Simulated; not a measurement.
## Bands by layer and vacuum level of the (110) face of hcp Mg (16-atom slab)

Aim: the bands that angle-resolved photoemission would see on the (110) face of hcp Mg (16-atom slab), and the vacuum level.

Calculated with an electronic-structure code; DFT, PBE, plane-wave PAW, default files, scalar-relativistic, in the first sound run; inputs show where later runs differ.

**1. The structure**

The cell holds 16 atoms: 16 Mg. Cell: a = 5.210 Å, b = 5.559 Å, c = 27.233 Å, α = 90.0°, β = 90.0°, γ = 90.0°. It derives from Mg. How the cell was made: stoichiometric; both faces alike. Regions: L1, 2 atoms (2 Mg); L2, 2 atoms (2 Mg); L3, 2 atoms (2 Mg); mid, 4 atoms (4 Mg); rest, 6 atoms (6 Mg). Vacuum lies along c.

Coordinates:

```cif
data_structure
_symmetry_space_group_name_H-M 'P 1'
_symmetry_Int_Tables_number 1
_cell_length_a 5.2103
_cell_length_b 5.5587
_cell_length_c 27.2326
_cell_angle_alpha 90.000
_cell_angle_beta 90.000
_cell_angle_gamma 90.000
_cell_volume 788.72
loop_
_atom_site_label
_atom_site_type_symbol
_atom_site_fract_x
_atom_site_fract_y
_atom_site_fract_z
_atom_site_occupancy
Mg1 Mg 0.75000 0.34277 0.70261 1
Mg2 Mg 0.25000 0.65723 0.70261 1
Mg3 Mg 0.75000 0.83775 0.64890 1
Mg4 Mg 0.25000 0.16225 0.64890 1
Mg5 Mg 0.75000 0.33498 0.58759 1
Mg6 Mg 0.25000 0.66502 0.58759 1
Mg7 Mg 0.75000 0.83333 0.52946 1
Mg8 Mg 0.25000 0.16667 0.52946 1
Mg9 Mg 0.75000 0.33333 0.47054 1
Mg10 Mg 0.25000 0.66667 0.47054 1
Mg11 Mg 0.75000 0.83498 0.41241 1
Mg12 Mg 0.25000 0.16502 0.41241 1
Mg13 Mg 0.75000 0.33775 0.35110 1
Mg14 Mg 0.25000 0.66225 0.35110 1
Mg15 Mg 0.75000 0.84277 0.29739 1
Mg16 Mg 0.25000 0.15723 0.29739 1
```

**2. Bands by layer**

The main run: bands along the zone's path, each state's share in the top and middle regions, the DOS and the planar potential.

input.yaml reads:

```yaml
crystal:
  lattice:
    - [5.2103, 0.0, 0.0]
    - [0.0, 5.5586706568, 0.0]
    - [0.0, 0.0, 27.2325500001]
  atoms:
    - { symbol: Mg, position: [0.75, 0.3427659644, 0.7026072263] }
    - { symbol: Mg, position: [0.25, 0.6572340356, 0.7026072263] }
    - { symbol: Mg, position: [0.75, 0.837754882, 0.6489017132] }
    - { symbol: Mg, position: [0.25, 0.162245118, 0.6489017132] }
    - { symbol: Mg, position: [0.75, 0.3349790392, 0.5875885305] }
    - { symbol: Mg, position: [0.25, 0.6650209608, 0.5875885305] }
    - { symbol: Mg, position: [0.75, 0.833333333, 0.529461986] }
    - { symbol: Mg, position: [0.25, 0.166666667, 0.529461986] }
    - { symbol: Mg, position: [0.75, 0.333333333, 0.470538014] }
    - { symbol: Mg, position: [0.25, 0.666666667, 0.470538014] }
    - { symbol: Mg, position: [0.75, 0.8349790392, 0.4124114695] }
    - { symbol: Mg, position: [0.25, 0.1650209608, 0.4124114695] }
    - { symbol: Mg, position: [0.75, 0.337754882, 0.3510982868] }
    - { symbol: Mg, position: [0.25, 0.662245118, 0.3510982868] }
    - { symbol: Mg, position: [0.75, 0.8427659644, 0.2973927737] }
    - { symbol: Mg, position: [0.25, 0.1572340356, 0.2973927737] }
kpoints:
  mp_grid: { grid: [8, 8, 1] }
scf:
  occupations: { method: fermi_dirac, width: 0.05 }
  n_extra_bands: 22
hamiltonian:
  xc: pbe
  pseudopotentials: { kind: paw }
output:
  forces: true
  write_potential: true
  volumetric_format: []
  dos:
    projected: true
    de: 0.05
    e_range: [-30, 12]
    method: { smearing: { sigma: 0.15, scheme: gaussian } }
  eigenstates:
    kpoints:
      - [0.5, 0.0, 0.0]
      - [0.45, 0.0, 0.0]
      - [0.4, 0.0, 0.0]
      - [0.35, 0.0, 0.0]
      - [0.3, 0.0, 0.0]
      - [0.25, 0.0, 0.0]
      # [... 28 more points ...]
      - [0.5, 0.125, 0.0]
      - [0.5, 0.0625, 0.0]
    e_range: [-8.0, 4.0]
    unfold:
      supercell_matrix: [[1, 0, 0], [0, 1, 0], [0, 0, 1]]
      layers:
        axis: 3
        edges: [0.15051, 0.381754, 0.415637, 0.584363, 0.618244, 0.849489]
```

Started as:

```sh
$ dft run input.yaml --threads 8 --pin off --max-ram 20480MiB --backend cpu --events-out ev --progress --plain --runs-dir out
```

Numbers of over 12 decimals in the logs are rounded to 6 here.

Log:

```text
scf.n_extra_bands = 22 over 80 filled bands (N_el = 160.0): the run solves 102 bands
Engine: dft, aarch64-unknown-linux-gnu
Pseudopotentials: kind: paw
Pseudopotential: Mg, paw, valence charge 10, recommended cutoff 420 eV (normal), Mg.paw
Functional definition: PBE
  parameter kappa = 0.804
  parameter beta = 0.066725
  exchange = pbe_x(kappa = kappa, mu = beta*pi^2/3)
  correlation = pbe_c(beta = beta)
Crystal: 16 atoms, lattice volume = 788.718 Å³
Basis set: ecut = 420 eV, 15449 PW (Γ), exchange–correlation on 72×80×384 points (8 copies of the dense FFT grid, shifted against one another)
Bands: 102, of which v1, the nominal top of the filled ones, is band 80 counted from 1 (79 counted from 0)
Symmetry: 8 space group operations
Space group: Pbcm (ITA 57), of the structure as read, at distance tolerance 9.2e-5 Å
k-points: 25 of 64
Non-local potential: Mg, projectors of the file, l = 0: 3, l = 1: 2, l = 2: 1
PAW form: soft (Blöchl's): semilocal exchange-correlation on the pseudo side does not see the compensation charge
PAW one-centre angular grid: Mg, 110 points (default); XC on 64 Gauss nodes
Initial density: superposition of atomic densities (neutral atoms: chi_scale 0, normalization atom), corrected by the library's trained network
Initial wavefunctions: pseudopotential atomic-orbital guess
Functional: x = pbe(κ = 0.804, μ = 0.219515), c = pbe(β = 0.066725)
SCF iter   1: F=—  HF=-30778.262151 eV  |F-HF|=—  |Δ(HF+E_count)|=         —  Δρ=6.95e-4  dr2=7.31e-3  ethr=1.77e-3  ⟨swp⟩=12.7  Hψ=13740  notcnv=0  defer=107
preconditioner: auto → LDOS  [metal: Δε(μ)=0.049 eV  Ē_g=5.043 eV  σ=0.050 eV  W_gap=0.23  n_scr=122 (ndim 8)  ℏωp=7.5 eV  f_vac=0.469  D(μ)=6.60/eV (n_scr^D=26)  β→1.0]
SCF iter   2: F=—  HF=-30778.263517 eV  |F-HF|=—  |Δ(HF+E_count)|=   1.37e-3  Δρ=1.83e-4  dr2=8.69e-4  ethr=4.57e-6  ⟨swp⟩=3.1  Hψ=4154  notcnv=0  defer=234
SCF iter   3: F=—  HF=-30778.263656 eV  |F-HF|=—  |Δ(HF+E_count)|=   1.39e-4  Δρ=5.71e-5  dr2=4.49e-5  ethr=5.43e-7  ⟨swp⟩=2.1  Hψ=2706  notcnv=0  defer=234
SCF iter   4: F=—  HF=-30778.263986 eV  |F-HF|=—  |Δ(HF+E_count)|=   3.30e-4  Δρ=1.55e-5  dr2=1.81e-6  ethr=2.81e-8  ⟨swp⟩=2.1  Hψ=4305  notcnv=0  defer=234
SCF iter   5: F=—  HF=-30778.263987 eV  |F-HF|=—  |Δ(HF+E_count)|=   6.37e-7  Δρ=6.55e-6  dr2=3.77e-7  ethr=1.13e-9  ⟨swp⟩=2.0  Hψ=4340  notcnv=0  defer=234
SCF iter   6: F=-30778.263987 eV  HF=-30778.263987 eV  |F-HF|=1.19e-8  |Δ(HF+E_count)|=   1.72e-8  Δρ=2.32e-6  dr2=7.06e-8  ethr=6.25e-11  ⟨swp⟩=23.3  Hψ=20944  notcnv=0
SCF 1 converged in 6 iterations: F = -30778.263987 eV  dr2 = 7.06e-8
  greatest PAW one-centre occupation: 1.000 electrons in one spin orbital (limit 2), on the Mg atom at site 11 (counted from 0), in its partial waves of l = 0
NSCF: frozen V_eff on 36 k-points
SCF converged after 6 iterations
Free energy (F): -30778.263987 eV
Harris-Foulkes:  -30778.263987 eV  (|F-HF|=1.19e-8)
Internal energy: -30778.207663 eV  (E = F + TS)
E sigma→0 (E₀):  -30778.235825 eV
Entropy (-TS):   -0.056324 eV (-3.520 meV/atom)
Fermi energy:    0.840415 eV
--- Per-component energies (eV) ---
  E_band       = -6498.402924
  E_kinetic    = 1191.635605
  E_local      = -129738.755265  (includes V_loc(G=0)·N_el)
  E_nonlocal   = 1532.773214
  E_hartree    = 60776.200057
  E_xc         = -449.539277
  E_vxc        = -579.675775  (∫ρ·V_xc dr)
  E_paw        = -4682.447424  (= ΣΔE_a)
  E_vpaw       = -456.807522  (= ΣTr[D̂ρ^β])
  E_aug_tail   = -0.000054  (compensation charges beyond the density's cutoff)
  E_ewald      = 40591.925483
  E_smearing   = -0.056324  (= −TS)
  E_closure    = -0.000000  (closes the sum)
  Σ components = -30778.263987   (vs F -30778.263987, Δ=0.00e0)
--- Forces (eV/Å), atoms counted from 1 ---
  atom   1  Mg    -0.00000000    -0.01807125    -0.00147666
  atom   2  Mg     0.00000000     0.01807125    -0.00147666
  atom   3  Mg     0.00000000     0.03093296    -0.01144291
  atom   4  Mg     0.00000000    -0.03093296    -0.01144291
  atom   5  Mg    -0.00000000     0.00566602     0.03989997
  atom   6  Mg     0.00000000    -0.00566602     0.03989997
  atom   7  Mg    -0.00000000     0.03360845     0.00162733
  atom   8  Mg     0.00000000    -0.03360845     0.00162733
  atom   9  Mg    -0.00000000     0.03360845    -0.00162733
  atom  10  Mg     0.00000000    -0.03360845    -0.00162733
  atom  11  Mg    -0.00000000     0.00566602    -0.03989997
  atom  12  Mg     0.00000000    -0.00566602    -0.03989997
  atom  13  Mg     0.00000000     0.03093296     0.01144291
  atom  14  Mg     0.00000000    -0.03093296     0.01144291
  atom  15  Mg    -0.00000000    -0.01807125     0.00147666
  atom  16  Mg     0.00000000     0.01807125     0.00147666
  max |Σ_I F_I| component: 8.67e-18 eV/Å
--- Band table (eV; the first three rows and the last of 25) ---
  k-point 0: bands = [... 76 lower, -0.1510, 0.1666, 0.3542, 0.4755, 0.6554, 1.0804, 1.2079, 1.6871, ... 18 higher]
  k-point 1: bands = [... 76 lower, 0.0882, 0.4182, 0.4326, 0.6069, 0.7239, 1.3242, 1.4585, 1.4803, ... 18 higher]
  k-point 2: bands = [... 76 lower, 0.1258, 0.5967, 0.9287, 1.1390, 1.2737, 1.4117, 1.6158, 1.8355, ... 18 higher]
  k-point 24: bands = [... 76 lower, -0.5938, -0.5938, -0.5938, -0.5938, 0.8471, 0.8471, 0.8471, 0.8471, ... 18 higher]
```

It took 46 s on 8 threads of Arm Neoverse V2, shared host; peak memory 3.8 GiB; 5.9 min of CPU time.

Numbers from this step:

```yaml
free_energy: -30778.2640 eV
energy_at_zero_smearing: -30778.2358 eV
smearing_term_ts: 0.05632 eV
fermi_energy: 0.8404 eV
symmetry_operations: 8
zero_of_energy: Fermi level
share_of_occupied_states_in_no_projected_shell: 0.2586 of the occupied states in the window
dos_at_the_fermi_level: 7.109 states/eV/cell
work_function_upper_face: 3.469 eV
work_function_lower_face: 3.469 eV
```

A(k,E), total over k along the path and E. Zero: Fermi level.

Ten even steps from '_' (0.0 eV⁻¹) to '@' (9.6 eV⁻¹), each cell a mean:
```
****####++++++**++##******--==--++++++**--::--****....--**==--****....****
--::::++****++******++****##++++++--....--++====..--::______..====----::--
..::::::++++####**++====**##****==++++**++++@@==------::__..----####**--..
######++++**++==--::::==::--**++**++++++++++..--::__..==**==::--====::**##
----==**++##**==::--==--====++++========++==____..----..__..::..__::**----
****++====--==++++++----++******####++##==--**==------..__..------**####**
******++++--..::--::--++--======++##@@**==::..--::____==**==....--....##**
****++==::::======**++--**----====--==------::__::==--::..::----....----**
++++==--==++==--====**##****++----::..--======**--::--::__::----==**==++++
::::--==++----====++**++--::::::..::----==++==..--....--**--..--::::====::
____::::::--====++++--::..::......________..----::==++::__::==::----::____
::..____....::----::::----::::__..........::--****==::--==--::++**++--::::
....::::__......________::..__......::::::..____----++==--====--..____....
__....::----..____________::::::::..________..::--++++==**==++==--::..____
--::....::..................::::....----------::....--******--....::::----
..::----..____________________::--::........::----------::----------::....
----..__............__............::--------::----::________..------::----
::........__________..________....::--------::..__________________..::::::
____................................______________________________________
__________....................____________________________________________
__________________________________________________________________________
__________________________________________________________________________
```
Columns: k along the path (Å⁻¹) from 0 to 2.34 (not evenly spaced); rows upwards: E (eV) from -7.7 to 3.28.

A(k,E), top over k along the path and E. Zero: Fermi level.

Values in eV⁻¹, 12 rows by 16 columns, each cell a mean:
```
1.29 1.50 1.61 1.62 1.53 1.60 1.30 1.12 1.00 1.28 1.09 0.78 0.99 1.20 1.03 1.14
1.19 1.17 1.77 1.57 1.21 1.40 1.72 1.59 1.72 1.44 0.89 0.72 0.87 0.87 1.60 1.29
1.45 1.64 1.31 1.09 1.04 1.24 1.53 1.45 1.29 0.72 0.79 0.83 0.53 0.73 0.83 1.42
1.67 1.25 0.96 1.02 1.11 1.21 1.20 1.68 1.52 1.06 0.78 0.75 1.13 0.88 1.01 1.54
1.17 1.07 1.17 1.29 1.57 1.33 0.96 0.60 0.77 1.18 0.98 0.86 0.48 0.86 1.21 1.23
0.35 0.70 0.74 1.00 0.92 0.56 0.45 0.39 0.38 0.66 0.85 0.91 0.84 0.92 0.75 0.31
0.48 0.37 0.55 0.50 0.37 0.59 0.46 0.43 0.52 0.57 0.94 1.04 1.24 0.99 0.67 0.53
0.53 0.57 0.46 0.26 0.23 0.33 0.59 0.46 0.44 0.59 0.72 1.14 1.34 0.88 0.67 0.61
0.68 0.51 0.25 0.12 0.12 0.12 0.39 0.68 0.70 0.66 0.69 0.55 0.40 0.69 0.66 0.66
0.35 0.35 0.35 0.35 0.34 0.35 0.35 0.44 0.43 0.31 0.19 0.05 0.03 0.09 0.24 0.29
0.03 0.11 0.22 0.36 0.37 0.35 0.19 0.07 0.03 0.03 0.02 0.02 0.01 0.02 0.02 0.03
0.01 0.01 0.02 0.03 0.04 0.03 0.02 0.01 0.01 0.01 0.01 0.01 0.01 0.01 0.01 0.01
```
Columns: k along the path (Å⁻¹) from 0 to 2.34 (not evenly spaced); rows upwards: E (eV) from -7.7 to 3.28.

A(k,E), middle over k along the path and E. Zero: Fermi level.

Values in eV⁻¹, 12 rows by 16 columns, each cell a mean:
```
1.50 1.85 1.53 1.42 1.82 1.57 1.33 1.66 1.12 0.99 1.49 0.57 0.72 1.36 0.79 1.34
1.17 1.12 1.59 1.86 1.06 1.63 1.97 1.53 1.56 1.83 0.85 0.66 0.80 1.00 1.63 1.18
1.25 1.71 2.38 1.30 1.16 1.41 1.93 1.36 1.50 1.07 0.67 0.74 0.49 0.66 1.38 1.38
2.23 1.84 0.95 1.42 1.32 1.38 1.45 2.47 1.91 0.97 0.82 0.56 0.83 0.80 1.08 2.07
2.00 1.29 1.19 1.36 1.88 1.97 1.66 1.20 1.44 1.06 0.90 0.96 0.58 0.86 1.05 1.76
0.44 1.34 1.61 1.79 1.96 1.03 0.64 0.42 0.44 1.36 0.87 1.10 1.11 1.02 1.15 0.63
0.71 0.43 0.53 0.85 0.51 0.73 0.47 0.60 0.76 0.93 1.81 1.13 1.35 1.46 1.36 0.78
0.56 0.69 0.94 0.40 0.34 0.66 0.79 0.53 0.48 0.63 0.91 1.82 1.71 1.35 0.70 0.63
0.68 0.87 0.31 0.15 0.16 0.16 0.69 0.76 0.60 0.54 0.88 1.37 1.54 1.28 0.63 0.52
1.08 0.43 0.30 0.34 0.34 0.34 0.31 0.95 1.26 1.18 0.77 0.14 0.08 0.31 1.03 1.18
0.09 0.44 0.64 0.69 0.66 0.69 0.61 0.27 0.08 0.06 0.04 0.03 0.03 0.03 0.05 0.06
0.02 0.03 0.05 0.10 0.14 0.09 0.04 0.02 0.02 0.02 0.02 0.02 0.01 0.02 0.02 0.02
```
Columns: k along the path (Å⁻¹) from 0 to 2.34 (not evenly spaced); rows upwards: E (eV) from -7.7 to 3.28.

Peaks of A(k,E) at the labelled points: for each region the eleven nearest the zero at most, each over 6 % of that point's highest, and the highest may be left out; weight and spread sum the levels within three half widths or 0.3 eV, so near peaks share levels. Peaks of the spectral function, the first 40 of 120 rows:

| point | weight on | E (eV) | A (1/eV) | weight near the peak | rms spread of levels (eV) |
| --- | --- | --- | --- | --- | --- |
| X | total | -2.62 | 6.51 | 2 | 0 |
| X | total | -1.18 | 7.647 | 4 | 0.123 |
| X | total | -0.94 | 7.857 | 4 | 0.123 |
| X | total | -0.42 | 9.417 | 4 | 0.072 |
| X | total | -0.3 | 9.523 | 4 | 0.072 |
| X | total | 0.1 | 8.282 | 4 | 0.127 |
| X | total | 0.34 | 8.348 | 4 | 0.127 |
| X | total | 0.64 | 7.729 | 4 | 0.148 |
| X | total | 1.26 | 7.45 | 2 | 0 |
| X | total | 1.68 | 12.54 | 4 | 0.025 |
| X | total | 2.78 | 7.109 | 2 | 0 |
| X | top | -2.62 | 1.668 | 0.512 | 0 |
| X | top | -1.18 | 2.017 | 0.804 | 0.111 |
| X | top | -0.96 | 1.15 | 0.804 | 0.111 |
| X | top | -0.42 | 2.318 | 0.802 | 0.063 |
| X | top | 0.1 | 2.595 | 1.242 | 0.127 |
| X | top | 0.34 | 2.455 | 1.242 | 0.127 |
| X | top | 0.64 | 2.566 | 1.262 | 0.147 |
| X | top | 1.26 | 2.482 | 0.678 | 0 |
| X | top | 1.68 | 3.822 | 1.219 | 0.025 |
| X | top | 2.78 | 1.711 | 0.47 | 0 |
| X | top | 3.18 | 2.409 | 1.153 | 0.082 |
| X | middle | -2.62 | 2.479 | 0.764 | 0 |
| X | middle | -1.16 | 2.125 | 1.648 | 0.11 |
| X | middle | -0.94 | 4.208 | 1.648 | 0.11 |
| X | middle | -0.3 | 4.718 | 1.637 | 0.06 |
| X | middle | 0.1 | 2.459 | 0.964 | 0.125 |
| X | middle | 0.34 | 1.835 | 0.964 | 0.125 |
| X | middle | 0.64 | 2.122 | 0.933 | 0.145 |
| X | middle | 1.26 | 2.163 | 0.578 | 0 |
| X | middle | 1.68 | 3.738 | 1.189 | 0.025 |
| X | middle | 2.78 | 2.852 | 0.839 | 0 |
| X | middle | 3.18 | 2.126 | 0.937 | 0.082 |
| Γ | total | -1.42 | 9.08 | 3 | 0.048 |
| Γ | total | -1.04 | 9.746 | 3 | 0.035 |
| Γ | total | -0.66 | 5.368 | 3 | 0.127 |
| Γ | total | -0.46 | 6.22 | 4 | 0.178 |
| Γ | total | -0.4 | 6.191 | 4 | 0.178 |
| Γ | total | -0.2 | 5.067 | 3 | 0.124 |
| Γ | total | 0.28 | 5.279 | 2 | 0.064 |

* holds the states left over by the projection beside any projected weight of its own. Table of DOS by E, zero at the Fermi level; read off at these points; values in states/eV/cell:

```
E (eV)   total   Mg 3s   Mg 3p*
 -8.57       0       0        0
 -8.28       0       0        0
 -7.88       0       0        0
 -7.58       0       0        0
 -7.28       0       0        0
 -6.97  0.0103  0.0102   1.8e-5
 -6.58    1.05    1.04  0.00212
 -6.28    1.38    1.37  0.00422
 -5.97    2.54    2.53   0.0140
 -5.67    2.29    2.27   0.0171
 -5.28    3.38    3.34   0.0408
 -4.97    3.01    2.96   0.0538
 -4.67    4.38    4.28    0.101
 -4.28    3.04    2.93    0.107
 -3.98    4.87    4.65    0.216
 -3.67    4.71    4.42    0.284
 -3.38    5.23    4.81    0.420
 -2.98    4.65    4.15    0.500
 -2.67    5.53    4.75    0.785
 -2.38    5.85    4.83     1.02
 -2.08    5.92    4.68     1.25
 -1.68    5.29    3.65     1.64
 -1.38    6.84    4.05     2.79
 -1.07    7.18    3.75     3.43
 -0.88    8.37    3.85     4.52
 -0.78    7.85    3.40     4.45
 -0.38    6.95    2.66     4.29
 -0.07    7.27    2.53     4.74
  0.03    7.06    2.41     4.65
  0.23    7.52    2.61     4.91
  0.62    9.58    2.73     6.84
  0.72    9.86    2.64     7.21
  0.93    7.92    1.85     6.07
  1.23    7.60    1.71     5.89
  1.52    9.18    1.72     7.46
  1.62    9.80    1.91     7.89
  1.93    9.64    1.48     8.16
  2.02    11.5    1.60     9.89
  2.23    9.46    1.10     8.36
  2.52    9.25    1.14     8.11
  2.83    10.3    1.18     9.12
  3.23    12.1   0.854     11.2
  3.52    12.4   0.784     11.6
```

Sums over each group's atoms; a table of it gives point samples, which can step over narrow peaks. Table of DOS of the group by E, zero at the Fermi level; values in states/eV:

| E (eV) | other layers: Mg 3s | middle: Mg 3s | layer 1: Mg 3s | layer 3: Mg 3s | layer 2: Mg 3s |
| --- | --- | --- | --- | --- | --- |
| -8.53 | 0 | 0 | 0 | 0 | 0 |
| -7.92 | 0 | 0 | 0 | 0 | 0 |
| -7.33 | 0 | 0 | 0 | 0 | 0 |
| -6.72 | 0.156 | 0.251 | 0.0135 | 0.0963 | 0.0464 |
| -6.12 | 0.605 | 0.504 | 0.0852 | 0.298 | 0.222 |
| -5.53 | 0.835 | 0.531 | 0.137 | 0.390 | 0.307 |
| -4.92 | 1.15 | 0.851 | 0.347 | 0.316 | 0.487 |
| -4.33 | 1.01 | 0.827 | 0.310 | 0.296 | 0.403 |
| -3.73 | 1.64 | 1.12 | 0.650 | 0.508 | 0.483 |
| -3.12 | 1.60 | 1.10 | 0.638 | 0.469 | 0.496 |
| -2.52 | 1.84 | 1.18 | 0.726 | 0.549 | 0.563 |
| -1.93 | 2.04 | 1.19 | 0.733 | 0.676 | 0.627 |
| -1.32 | 1.62 | 0.753 | 0.606 | 0.487 | 0.524 |
| -0.72 | 1.14 | 0.827 | 0.447 | 0.323 | 0.368 |
| -0.12 | 1.01 | 0.542 | 0.417 | 0.311 | 0.281 |
| 0.07 | 0.885 | 0.714 | 0.332 | 0.324 | 0.229 |
| 0.47 | 1.11 | 0.522 | 0.570 | 0.235 | 0.303 |
| 1.07 | 0.655 | 0.373 | 0.216 | 0.207 | 0.231 |
| 1.68 | 0.720 | 0.395 | 0.271 | 0.172 | 0.277 |
| 2.27 | 0.368 | 0.276 | 0.149 | 0.0960 | 0.123 |
| 2.88 | 0.395 | 0.313 | 0.146 | 0.133 | 0.116 |
| 3.48 | 0.251 | 0.211 | 0.0689 | 0.0956 | 0.0861 |

(Continued in part 2 of 2.)

[Logs are printed without paths, hosts, clocks, repeated set-up lines and the standing remarks that a program may print on its own settings, such as how far it seeks lower states.]

[Hosts, paths, dates, database ids (printed as entryN), source tags and the programs' standing remarks are cut or masked in the printed files.]

[Maps of the electrostatic potential energy from the program leave out the sawtooth potential of an applied field or a dipole correction, so their vacuum need not be flat; work functions include it.]
